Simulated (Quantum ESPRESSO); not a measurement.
# λ and ρ(T) of ZrN (Fm-3m) from pw.x, ph.x and EPW, part 4 of 4

Wanted: λ, Tc and ρ(T) of ZrN (Fm-3m) from Quantum ESPRESSO and EPW.

Quantum ESPRESSO 7.5; DFT PBE, scalar-relativistic, plane waves, PseudoDojo 0.4.1 norm-conserving pseudopotentials.

So far, coupling constant λ: step 8 (coupling and Tc: fine k 16×16×16, q 8×8×8, width 0.15 eV …) 0.688. Also resistivity at 300 K (μΩ cm): step 9 (resistivity: fine k 20×20×20, q 10×10×10, adaptive width …) 11.3.

**10. Resistivity, input with a fault, fine q mesh 8×8×8, fine mesh 8×8×8**

Another input is tried.

The input, bad.in:

```
--
&inputepw
   prefix = 'x'
   outdir = './tmp'
   dvscf_dir = './save'
   elph = .true.
   etf_mem = 1
   nbndsub = 9
   bands_skipped = 'exclude_bands = 1-5'
   use_ws = .true.
   vme = 'wannier'
   asr_typ = 'crystal'
   nk1 = 9
   nk2 = 9
   nk3 = 9
   nq1 = 3
   nq2 = 3
   nq3 = 3
   amass(1) = 91.224
   amass(2) = 14.007
   epwwrite = .false.
   epwread = .true.
   wannierize = .false.
   nkf1 = 8
   nkf2 = 8
   nkf3 = 8
   nqf1 = 8
   nqf2 = 8
   nqf3 = 8
   mp_mesh_k = .true.
   scattering = .true.
   iterative_bte = .true.
   epmatkqread = .false.
   assume_metal = .true.
   int_mob = .false.
   carrier = .false.
   ngaussw = -99
   mob_maxiter = 200
   broyden_beta = 0.7
   fsthick = 0.32
   degaussw = 0.0
   nstemp = 6
   temps = 150 200 273 300 400 500
   restart = .false.
   selecqread = .false.
/
```

Launch:

```sh
$ OMP_NUM_THREADS=1 mpirun -n 8 epw.x -nk 8 -in bad.in > bad.out
```

The program printed:

```text
[the first part of the log is left out]
     =============================================================================================
     Start solving iterative Boltzmann Transport Equation
     =============================================================================================
     Iteration number:         1
     =============================================================================================
       Temp     Fermi        DOS        Population SR                 Conductivity
        [K]      [eV]    [states/Ry] [carriers per cell]               [Ohm.cm]^-1
     =============================================================================================
      150.000  17.6717   0.46199E-02   0.00000E+00    0.185483E+06   -0.155914E-13   -0.974465E-15
                                      -0.15987E-13    0.193334E-11    0.185483E+06   -0.120990E-10
                                       0.68834E-14   -0.196452E-11   -0.178990E-10    0.185483E+06
      200.000  17.6677   0.77904E-04   0.00000E+00    0.120543E+06    0.155914E-13    0.487232E-15
                                       0.13323E-13    0.997852E-12    0.120543E+06    0.199570E-11
                                      -0.12212E-13   -0.997852E-12    0.408496E-11    0.120543E+06
      273.000  17.6633   0.95524E-06  -0.35527E-14    0.777428E+05    0.272850E-13   -0.237769E-12
                                      -0.39968E-14    0.495028E-12    0.777428E+05    0.173065E-11
                                      -0.37192E-14    0.472615E-12    0.475539E-12    0.777428E+05
      300.000  17.6621   0.30469E-06   0.83267E-16    0.694388E+05    0.491130E-12   -0.502824E-12
                                      -0.22204E-15   -0.483335E-12    0.694388E+05    0.246345E-11
                                       0.34972E-14    0.458973E-12   -0.402259E-11    0.694388E+05
      400.000  17.6599   0.34300E-07   0.00000E+00    0.527848E+05    0.249463E-12   -0.257259E-12
                                      -0.71054E-14   -0.280646E-12    0.527848E+05   -0.935486E-12
                                      -0.37748E-14    0.249463E-12    0.124731E-12    0.527848E+05
      500.000  17.6599   0.33561E-07   0.00000E+00    0.442352E+05   -0.187097E-12    0.249463E-12
                                       0.00000E+00   -0.218280E-12    0.442352E+05    0.498926E-12
                                      -0.22204E-14    0.226076E-12    0.686023E-12    0.442352E+05
                                                      0.185483E+06    Max error
     [...]
     Iteration number:        15
     =============================================================================================
       Temp     Fermi        DOS        Population SR                 Conductivity
        [K]      [eV]    [states/Ry] [carriers per cell]               [Ohm.cm]^-1
     =============================================================================================
      150.000  17.6717   0.46199E-02   0.00000E+00    0.191380E+06    0.623657E-13   -0.915997E-13
                                       0.13323E-13    0.311829E-13    0.191380E+06   -0.405377E-11
                                       0.77161E-14    0.000000E+00   -0.985379E-11    0.191380E+06
      200.000  17.6677   0.77904E-04   0.00000E+00    0.124782E+06    0.997852E-12   -0.951078E-12
                                      -0.14655E-13   -0.982260E-12    0.124782E+06    0.102903E-11
                                      -0.80214E-14    0.951078E-12   -0.386278E-11    0.124782E+06
      273.000  17.6633   0.95524E-06  -0.55511E-16    0.808416E+05   -0.491130E-12    0.510620E-12
                                       0.72720E-14   -0.502824E-12    0.808416E+05   -0.153965E-11
                                       0.44409E-15    0.491130E-12   -0.148119E-11    0.808416E+05
      300.000  17.6621   0.30469E-06   0.00000E+00    0.723145E+05    0.498926E-12   -0.498926E-12
                                       0.68834E-14   -0.506722E-12    0.723145E+05    0.238549E-11
                                       0.33307E-14    0.466769E-12   -0.249463E-11    0.723145E+05
      400.000  17.6599   0.34300E-07   0.17764E-14    0.552112E+05   -0.280646E-12   -0.397582E-12
                                       0.88818E-15   -0.233872E-12    0.552112E+05   -0.168388E-11
                                      -0.44409E-15   -0.249463E-12   -0.130968E-11    0.552112E+05
      500.000  17.6599   0.33561E-07   0.00000E+00    0.463925E+05    0.000000E+00    0.000000E+00
                                      -0.35527E-14    0.000000E+00    0.463925E+05   -0.187097E-12
                                      -0.17764E-14    0.467743E-13   -0.311829E-12    0.463925E+05
                                                      0.637272E-06    Max error
```

Wall time 58 s (8 MPI ranks of Arm Neoverse V2, shared host).

Numbers from this step:

```yaml
iterations: 15
resistivity_at_300_k: 13.83 μΩ cm
```

Resistivity, by row:

| T (K) | rho_xx (μΩ cm) | rho_yy | rho_zz | relaxation-time approximation, mean of the axes (μΩ cm) |
| --- | --- | --- | --- | --- |
| 150 | 5.225 | 5.225 | 5.225 | 4.555 |
| 200 | 8.014 | 8.014 | 8.014 | 6.928 |
| 273 | 12.37 | 12.37 | 12.37 | 10.57 |
| 300 | 13.83 | 13.83 | 13.83 | 11.76 |
| 400 | 18.11 | 18.11 | 18.11 | 15.21 |
| 500 | 21.56 | 21.56 | 21.56 | 17.97 |

This input has a fine mesh far too coarse, and its ρ(300 K) = 13.8 μΩ cm is no result.

For the resistivity at 300 K, step 9 gave 11.3 μΩ cm; this run, with fine q mesh 8×8×8 and fine mesh 8×8×8, gives 13.8 μΩ cm (+23 %).

**11. Coupling and Tc: fine k 26×26×26, q 13×13×13, width 0.1 eV, window 0.41 eV**

The sum is repeated with other meshes, delta width and window to test it.

The input, a2f-2.in:

```
--
&inputepw
   prefix = 'x'
   outdir = './tmp'
   dvscf_dir = './save'
   elph = .true.
   etf_mem = 1
   nbndsub = 9
   bands_skipped = 'exclude_bands = 1-5'
   use_ws = .true.
   vme = 'wannier'
   asr_typ = 'crystal'
   nk1 = 9
   nk2 = 9
   nk3 = 9
   nq1 = 3
   nq2 = 3
   nq3 = 3
   amass(1) = 91.224
   amass(2) = 14.007
   epwwrite = .false.
   epwread = .true.
   wannierize = .false.
   nkf1 = 26
   nkf2 = 26
   nkf3 = 26
   nqf1 = 13
   nqf2 = 13
   nqf3 = 13
   mp_mesh_k = .true.
   ephwrite = .true.
   eliashberg = .true.
   liso = .true.
   limag = .true.
   tc_linear = .true.
   tc_linear_solver = 'lapack'
   fsthick = 0.41
   degaussw = 0.1
   degaussq = 0.5
   nqstep = 500
   muc = 0.13
   wscut = 0.3
   nsiter = 500
   nstemp = 7
   temps = 0.5 1.0 2.0 4.0 8.0 16.0 32.0
/
```

Launch:

```sh
$ OMP_NUM_THREADS=1 mpirun -n 8 epw.x -nk 8 -in a2f-2.in > a2f-2.out
```

The program printed:

```text
[the first part of the log is left out]
            Electron smearing (eV) =    0.100000000000000D+00
                 Fermi window (eV) =    0.410000000000000D+00
     Finish writing .ephmat files
     ===================================================================
     Memory usage:  VmHWM =        70Mb
                   VmPeak =       549Mb
     ===================================================================
     Finish writing dos file x.dos
     Finish writing phdos files x.phdos and x.phdos_proj
     ===================================================================
     Solve isotropic Eliashberg equations
     ===================================================================
     Finish reading freq file
                  Fermi level (eV) =     1.7676777172E+01
     DOS(states/spin/eV/Unit Cell) =     2.9809820295E-01
            Electron smearing (eV) =     1.0000000000E-01
                 Fermi window (eV) =     4.1000000000E-01
     Nr irreducible k-points within the Fermi shell =       123 out of       511
           3 bands within the Fermi window
     Finish reading egnv file
     Max nr of q-points =       554
     Finish reading ikmap files
     Start reading .ephmat files
     Finish reading .ephmat files
     a2f file is not found to estimate initial gap: calculating a2f files
     Finish reading a2f file
     Electron-phonon coupling strength =    0.7431072
     Estimated Tc using McMillan expression =  11.6376 K for muc =   0.1300
     Estimated Tc using Allen-Dynes modified McMillan expression =  12.0762 K
     Estimated Tc using SISSO machine learning model =  11.7390 K
     Estimated w_log =  31.8833 meV
     Estimated BCS superconducting gap using McMillan Tc =   1.7650 meV
     WARNING WARNING WARNING
     The code may crash since tempsmax =   32.000 K is larger than McMillan Tc =    11.638 K
     Start: Solving (isotropic) linearized Eliashberg equation with solver = lapack
     For the first Temp.    0.50  K
       Total number of frequency points nsiw(     1) =   1108
       Cutoff frequency wscut =     0.3001
     Superconducting transition temp. Tc is the one which has Max. eigenvalue close to 1
      -----------------------------------------------------------------
             Temp.       Max.         nsiw     wscut    Nr. of iters
             (K)       eigenvalue    (itemp)   (eV)      to Converge
      -----------------------------------------------------------------
             0.50      2.9886497     1108      0.3001        1
             1.00      2.5701169      554      0.3002        1
             2.00      2.1536167      277      0.3005        1
             4.00      1.7401487      139      0.3021        1
             8.00      1.3309887       69      0.3010        1
            16.00      0.9286516       35      0.3075        1
            32.00      0.5384322       17      0.3032        1
      -----------------------------------------------------------------
     Finish: Solving (isotropic) linearized Eliashberg equation
```

It took 6 min on 8 MPI ranks.

This step gave:

* coupling constant λ: 0.7431
* log mean phonon energy ħω_log: 31.88 meV
* density of states at the Fermi level: 0.2981 states/eV a spin and cell
* Fermi level on the fine mesh: 17.68 eV

The a2F has structure finer than the step of the table below, so its rows give means over 2 meV, whole bins alone (the curve runs from 0.137 to 68.0 meV). Peaks (meV: height): 19.8: 0.955, 24.2: 0.587, 58.2: 1.73.

Table of a2F by phonon energy; means over each step:

| phonon energy (meV) | a2F |
| --- | --- |
| 4 | 4.8e-5 |
| 6 | 9.9e-4 |
| 8 | 0.00179 |
| 10 | 0.00503 |
| 12 | 0.00877 |
| 14 | 0.0192 |
| 16 | 0.0606 |
| 18 | 0.207 |
| 20 | 0.644 |
| 22 | 0.298 |
| 24 | 0.549 |
| 26 | 0.500 |
| 28 | 0.302 |
| 30 | 0.0316 |
| 32 | 0 |
| 34 | 0 |
| 36 | 0 |
| 38 | 0 |
| 40 | 0 |
| 42 | 0 |
| 44 | 0 |
| 46 | 0 |
| 48 | 0 |
| 50 | 0 |
| 52 | 1.0e-4 |
| 54 | 0.112 |
| 56 | 0.602 |
| 58 | 1.56 |
| 60 | 1.20 |
| 62 | 0.592 |
| 64 | 0.00155 |
| 66 | 0 |

Tc lies where the eigenvalue is 1; mu* = 0.13. Eigenvalue against temperature:

| T (K) | largest eigenvalue of the linearised gap equation |
| --- | --- |
| 0.5 | 2.989 |
| 1 | 2.57 |
| 2 | 2.154 |
| 4 | 1.74 |
| 8 | 1.331 |
| 16 | 0.9287 |
| 32 | 0.5384 |

λ = 0.743 and ħω_log = 31.9 meV, against 0.688 and 31.4 with fine k 16×16×16, q 8×8×8, width 0.15 eV (+8 % in λ). The eigenvalue passes 1 near 14 K.

**12. Coupling and Tc: fine k 26×26×26, q 13×13×13, width 0.05 eV, window 0.3 eV**

The sum is repeated with other delta width and window to test it.

a2f-3.in, as its differences from a2f-2.in of step 11:

```diff
@@ -36,4 +36,4 @@
    tc_linear_solver = 'lapack'
-   fsthick = 0.41
-   degaussw = 0.1
+   fsthick = 0.3
+   degaussw = 0.05
    degaussq = 0.5
```

Launch:

```sh
$ OMP_NUM_THREADS=1 mpirun -n 8 epw.x -nk 8 -in a2f-3.in > a2f-3.out
```

The program printed:

```text
[the first part of the log is left out]
            Electron smearing (eV) =    0.500000000000000D-01
                 Fermi window (eV) =    0.300000000000000D+00
     Finish writing .ephmat files
     ===================================================================
     Memory usage:  VmHWM =        70Mb
                   VmPeak =       549Mb
     ===================================================================
     Finish writing dos file x.dos
     Finish writing phdos files x.phdos and x.phdos_proj
     ===================================================================
     Solve isotropic Eliashberg equations
     ===================================================================
     Finish reading freq file
                  Fermi level (eV) =     1.7678139481E+01
     DOS(states/spin/eV/Unit Cell) =     3.3677514475E-01
            Electron smearing (eV) =     5.0000000000E-02
                 Fermi window (eV) =     3.0000000000E-01
     Nr irreducible k-points within the Fermi shell =        95 out of       511
           3 bands within the Fermi window
     Finish reading egnv file
     Max nr of q-points =       434
     Finish reading ikmap files
     Start reading .ephmat files
     Finish reading .ephmat files
     a2f file is not found to estimate initial gap: calculating a2f files
     Finish reading a2f file
     Electron-phonon coupling strength =    0.7866323
     Estimated Tc using McMillan expression =  13.6960 K for muc =   0.1300
     Estimated Tc using Allen-Dynes modified McMillan expression =  14.2563 K
     Estimated Tc using SISSO machine learning model =  13.9237 K
     Estimated w_log =  32.4663 meV
     Estimated BCS superconducting gap using McMillan Tc =   2.0772 meV
     WARNING WARNING WARNING
     The code may crash since tempsmax =   32.000 K is larger than McMillan Tc =    13.696 K
     Start: Solving (isotropic) linearized Eliashberg equation with solver = lapack
     For the first Temp.    0.50  K
       Total number of frequency points nsiw(     1) =   1108
       Cutoff frequency wscut =     0.3001
     Superconducting transition temp. Tc is the one which has Max. eigenvalue close to 1
      -----------------------------------------------------------------
             Temp.       Max.         nsiw     wscut    Nr. of iters
             (K)       eigenvalue    (itemp)   (eV)      to Converge
      -----------------------------------------------------------------
             0.50      3.2279704     1108      0.3001        1
             1.00      2.7795046      554      0.3002        1
             2.00      2.3331307      277      0.3005        1
             4.00      1.8898535      139      0.3021        1
             8.00      1.4510354       69      0.3010        1
            16.00      1.0189927       35      0.3075        1
            32.00      0.5987827       17      0.3032        1
      -----------------------------------------------------------------
     Finish: Solving (isotropic) linearized Eliashberg equation
```

The job ended after 6.5 min (8 MPI ranks).

Numbers from this step:

- coupling constant λ: 0.7866
- log mean phonon energy ħω_log: 32.47 meV
- density of states at the Fermi level: 0.3368 states/eV a spin and cell

The a2F has structure finer than the step of the table below, so its rows give means over 2.5 meV, whole bins alone (the curve runs from 0.137 to 68.0 meV). Peaks (meV: height): 19.84: 0.893, 23.67: 0.715, 57.61: 1.92.

The a2F by phonon energy; means over each step:

| phonon energy (meV) | a2F |
| --- | --- |
| 2.5 | 0 |
| 5.0 | 4.8e-4 |
| 7.5 | 5.9e-4 |
| 10.0 | 0.00442 |
| 12.5 | 0.00577 |
| 15.0 | 0.0262 |
| 17.5 | 0.121 |
| 20.0 | 0.562 |
| 22.5 | 0.420 |
| 25.0 | 0.626 |
| 27.5 | 0.425 |
| 30.0 | 0.0622 |
| 32.5 | 0 |
| 35.0 | 0 |
| 37.5 | 0 |
| 40.0 | 0 |
| 42.5 | 0 |
| 45.0 | 0 |
| 47.5 | 0 |
| 50.0 | 0 |
| 52.5 | 0.00187 |
| 55.0 | 0.342 |
| 57.5 | 1.53 |
| 60.0 | 1.27 |
| 62.5 | 0.338 |
| 65.0 | 0 |

λ = 0.787 and ħω_log = 32.5 meV, against 0.743 and 31.9 with fine k 26×26×26, q 13×13×13, width 0.1 eV (+6 % in λ). The eigenvalue passes 1 near 17 K.

**13. Results**

```json
{"Wannier functions, band error": "9 functions; 6 meV r.m.s.", "coupling constant λ, fine k 26×26×26, q 13×13×13, width 0.1 eV, window 0.41 eV": "0.743", "ħω_log": "31.9 meV", "Tc at μ* = 0.13, Allen–Dynes": "12 K", "resistivity at 300 K, 20×20×20": "11.3 μΩ cm, unsound"}
```

Step 11: Distinct peaks of the a2F stand at 19.8, 24.2 and 58.2 meV; the one at 58.2 meV is strongest. Step 12: Twice the integral of α²F/ω over this curve gives λ = 0.79, half of it from below 26.4 meV. Step 12: The most distinct maxima of the a2F lie at 19.8, 23.7 and 57.6 meV, the highest at 57.6 meV. On the finest meshes run, ZrN (Fm-3m) has λ = 0.74 and an unconverged phonon-limited resistivity of 11.3 μΩ cm at 300 K. The resistivity rests on one fine mesh, a coarse one, and its convergence is untested: it is no result for this metal. On the finest mesh the adaptive width still reaches 0.44 eV against a window of 0.32 eV; the window, which cuts off final states, was not widened. N(E_F) runs from 0.30 to 0.38 states/eV a spin over these sums; λ is quoted for fine k 26×26×26, q 13×13×13, width 0.1 eV, and it is not converged. The Eliashberg Tc is interpolated in log T between temperatures a factor of two apart, and its μ* acts up to a cut-off of 0.3 eV, so it weighs less than the same number in Allen and Dynes's formula. Over the sums on sound settings, λ spans 0.688 to 0.787, and the Allen–Dynes Tc 9.6 to 14 K. Between 150 and 500 K the resistivity rises by a factor of 2.95, against 3.33 for a straight line through the origin; phonon scattering should fall faster than that line on cooling, so the temperature dependence is not converged. The q mesh of ph.x (3×3×3), the k mesh and smearing of the ground state (9×9×9) and EPW's coarse k mesh (9×9×9) were not varied. Only scattering by harmonic phonons counts; impurities, grain boundaries and thermal expansion are left out, and μ* is typed.

[The logs of pw.x and epw.x are selected lines.]

[Logs are printed without paths, hosts, clocks, repeated set-up lines and the standing remarks that a program may print on its own settings, such as how far it seeks lower states.]

[Hosts, paths, dates, database ids (printed as entryN), source tags and the programs' standing remarks are cut or masked in the printed files.]
